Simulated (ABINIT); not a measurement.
# ZrSe2 (P-3m1): a self-consistent loop beyond G0W0, cycle by cycle, part 3 of 3

How far does self-consistency move the gap of ZrSe2 (P-3m1)?

ABINIT 10.8.3; PBE and many-body steps on it, plane waves. Known limits of the many-body steps: not at the basis limit; mesh may overstate the screening; no spin-orbit coupling; coarse k mesh.

So far. Step 10 (evGW, cycle 1): Against G0W0 in ABINIT (3×3×2 mesh, 227 bands, screening to 163.3 eV, Godby-Needs plasmon pole), the gap moves by +0.246 eV. Step 13 (evGW, cycle 2): Against the cycle before, the gap moves by +0.013 eV.

### 15. Screening, 3×3×2 mesh, 227 bands, screening to 163.3 eV

This step: RPA screening on PBE from quasiparticle energies, plane waves, norm-conserving pseudopotentials.

run.abi

```
acell 3*1.0 Angstrom
rprim 
  3.765999999623 0.000000000087 0.000000000000
  -1.882999999887 3.261451670282 0.000000000000
  0.000000000000 0.000000000000 6.150000000000
ntypat 2
znucl 40 34
natom 3
typat 1 2 2
xred 
  -0.000000000000 -0.000000000000 0.000000000000
  0.666666666667 0.333333333333 0.741954167904
  0.333333333333 0.666666666667 0.258045832096
pp_dirpath "pseudos"
pseudos "Zr.upf, Se.upf"
ecut 48
ngkpt 3 3 2
nshiftk 1
shiftk 0 0 0
kptopt 1
chksymbreak 0
istwfk *1
occopt 1
irdwfk 1
optdriver 3
nband 227
ecuteps 6
inclvkb 2
awtr 1
symchi 1
irdqps 1
gwcalctyp 10
nqptdm 5
qptdm 
  0.3333333333 0.0000000000 0.0000000000
  0.3333333333 0.3333333333 0.0000000000
  0.0000000000 0.0000000000 0.5000000000
  0.3333333333 0.0000000000 0.5000000000
  0.3333333333 0.3333333333 0.5000000000
indata_prefix "in"
outdata_prefix "out"
tmpdata_prefix "tmp"
```

mrgscr.stdin

```
2
merged
q0_SCR
out_SCR
1
```

Run with:

```
$ OMP_NUM_THREADS=1 mpirun -n 8 abinit run.abi > log; mrgscr < mrgscr.stdin
```

Numbers of over 12 decimals in the logs are rounded to 6 here.

Log:

```text
.Version 10.8.3 of ABINIT. v10.8.2 released Aug 2026.

 Symmetries : space group P-3 m 1 (#164); Bravais hP (primitive hexag.)
[... echo of the input left out ...]
== DATASET  1 ==================================================================
-   mpi_nproc: 8, omp_nthreads: 1 (-1 if OMP is not activated)

--- !DatasetInfo
iteration_state: {dtset: 1, }
dimensions: {natom: 3, nkpt: 6, mband: 227, nsppol: 1, nspinor: 1, nspden: 1, mpw: 8104, }
cutoff_energies: {ecut:  48.0, pawecutdg:  -1.0, }
[...]
q-point number  1        q = ( 0.333333, 0.000000, 0.000000) [r.l.u.]
--------------------------------------------------------------------------------
[... chi0 elements left out ...]
  Average fulfillment of the sum rule on Im[epsilon] for q-point    2 :     54.40  [%]

--------------------------------------------------------------------------------
  q-point number  2        q = ( 0.333333, 0.333333, 0.000000) [r.l.u.]
--------------------------------------------------------------------------------
[... chi0 elements left out ...]
  Average fulfillment of the sum rule on Im[epsilon] for q-point    3 :     52.90  [%]

 [... 3 further q-points ...]
```

It took 1.8 min on 8 MPI ranks of Arm Neoverse N1, shared host; peak memory 2.2 GiB; 15 min of CPU time.

Numbers from this step:

```yaml
plasma_frequency: 33.09 eV
plane_waves_in_the_screening_matrix: 373
```

This screening reads the quasiparticle levels of the cycle before.

### 16. evGW, cycle 3

This step: evGW on PBE, plane waves, norm-conserving pseudopotentials.

run.abi: that of step 15 with these lines changed.

```diff
@@ -24,12 +24,10 @@
 irdwfk 1
-optdriver 3
+optdriver 4
 nband 227
-ecuteps 6
-inclvkb 2
-awtr 1
-symchi 1
-irdqps 1
 gwcalctyp 10
-nqptdm 5
-qptdm 
+ecutsigx 48
+symsigma 1
+nkptgw 6
+kptgw 
+  0.0000000000 0.0000000000 0.0000000000
   0.3333333333 0.0000000000 0.0000000000
@@ -39,2 +37,13 @@
   0.3333333333 0.3333333333 0.5000000000
+bdgw 
+  25 35
+  25 35
+  25 35
+  25 35
+  25 35
+  25 35
+ecuteps 6
+irdscr 1
+ppmodel 1
+irdqps 1
 indata_prefix "in"
```

Run with:

```
$ OMP_NUM_THREADS=1 mpirun -n 8 abinit run.abi > log
```

Log:

```text
.Version 10.8.3 of ABINIT. v10.8.2 released Aug 2026.

 Symmetries : space group P-3 m 1 (#164); Bravais hP (primitive hexag.)
[... echo of the input left out ...]
== DATASET  1 ==================================================================
-   mpi_nproc: 8, omp_nthreads: 1 (-1 if OMP is not activated)

--- !DatasetInfo
iteration_state: {dtset: 1, }
dimensions: {natom: 3, nkpt: 6, mband: 227, nsppol: 1, nspinor: 1, nspden: 1, mpw: 8104, }
cutoff_energies: {ecut:  48.0, pawecutdg:  -1.0, }
[...]
.  kptgw no:  4; Maximum DeltaE = (   0.000  -0.000) for band index: 10
.  kptgw no:  5; Maximum DeltaE = (  -0.001  -0.000) for band index:  1
.  kptgw no:  6; Maximum DeltaE = (  -0.001   0.002) for band index:  1

== END DATASET(S) ==============================================================
================================================================================

 -outvars: echo values of variables after computation  --------
           etotal      0.0000000000E+00
            nband         227
             nkpt           6
          spgroup         164
 [... the other variables as echoed above ...]

 Calculation completed.
```

Wall time 3.6 min (8 MPI ranks); peak memory 3.1 GiB; 29 min of CPU time.

This step gave:

- quasiparticle gap on the mesh: 1.305 eV
- gap of the density functional on the mesh: 0.4748 eV
- k of the valence top: 0, 0, 0
- k of the conduction bottom: 0.3333, 0, 0.5
- least direct quasiparticle gap on the computed points: 2.065 eV

Against the cycle before, the gap moves by +0.002 eV.

### 17. The runs together

Times are wall times on 8 MPI ranks of Arm Neoverse N1, shared host, good to a factor of about two. A run's time includes the screening step that it read.

```csv
run,mesh,bands,screening cutoff (eV),DFT gap (eV),gap on the mesh (eV),direct (eV),ε∞ used,time
G0W0,3×3×2,227,163.3,0.475,1.044,1.750,33.23,3.5 min
"evGW0, cycle 1",3×3×2,227,163.3,0.475,1.193,1.946,33.23,6.7 min
"evGW0, cycle 2",3×3×2,227,163.3,0.475,1.131,1.861,33.23,6.8 min
"evGW0, cycle 3",3×3×2,227,163.3,0.475,1.134,1.867,33.23,6.5 min
"evGW, cycle 1",3×3×2,227,163.3,0.475,1.290,2.048,22.48,6 min
"evGW, cycle 2",3×3×2,227,163.3,0.475,1.303,2.063,21.17,6.4 min
"evGW, cycle 3",3×3×2,227,163.3,0.475,1.305,2.065,21.07,6.2 min
```

### 18. Summary of results

```yaml
g0w0: 1.044 eV
evgw0_cycle_1: 1.193 eV
evgw0_cycle_2: 1.131 eV
evgw0_cycle_3: 1.134 eV
evgw_cycle_1: 1.290 eV
evgw_cycle_2: 1.303 eV
evgw_cycle_3: 1.305 eV
known_limits: not at the basis limit; mesh may overstate the screening; no spin-orbit coupling; coarse k mesh
```

**Reading.** Only the bands that the input lists are updated; the others, empty or deep, keep the functional's energies or take a rigid shift. The evGW loop starts from the last levels of evGW0, so its cycles and time come on top of those. evGW0 ends at 1.13 eV, +0.09 eV from G0W0, after 3 cycles that took 11 min beside the first screening; the last moved the gap by 0.003 eV. evGW ends at 1.30 eV, +0.26 eV from G0W0, after 3 cycles that took 19 min beside the first screening; the last moved the gap by 0.002 eV. The first cycle of evGW0 takes the full correction, without the factor Z, so it overshoots the one-shot value. Against experiment, by evGW, cycle 3: the gap of 1.30 eV lies +0.10 eV from the measured 1.2 eV (indirect, quoted 2022). These are gaps on the mesh, at modest bands and cutoff. The calculation has static nuclei and no excitons; a measured gap holds zero-point and thermal motion, which mostly lowers it. Bands and cutoff are finite, so the gap is not at the basis limit. The miss can reach some tenths of an eV and take either sign; the mesh is an error of its own. A denser mesh or path gives a starting gap of 0.19 eV: the GW mesh misses a band edge, so its gaps are not the fundamental one. The 3×3×2 mesh is coarse for this cell, which bears on the long-range parts of exchange and screening. For the PBE start: The RPA ε∞ on this mesh reaches over 25; with a narrow direct gap a coarse mesh can overstate it, and the correction is then too small. In the updated screening the q = 0 part is built from Kohn-Sham bands under a rigid shift, the other q from the quasiparticle levels. The many-body steps are scalar-relativistic: spin-orbit coupling is not in them.

[Paths, hosts, dates, memory and timing lines, banners, echoed tables and standing remarks are left out of the program output.]

[Logs are printed without paths, hosts, clocks, repeated set-up lines and the standing remarks that a program may print on its own settings, such as how far it seeks lower states.]

[Runs of the session that timed out or met a known fault of the program may be left out.]

[Hosts, paths, dates, database ids (printed as entryN), source tags and the programs' standing remarks are cut or masked in the printed files.]

[G0W0 gaps are taken among the corrected bands and points alone; a level outside them can change the order at an edge.]

[Where the unnamed code stands beside ABINIT at settings called matched, ABINIT's density can come from a denser mesh and the files from another edition; pairs whose starting gaps differed by over 0.03 eV were left out, so agreement reads better than it is.]
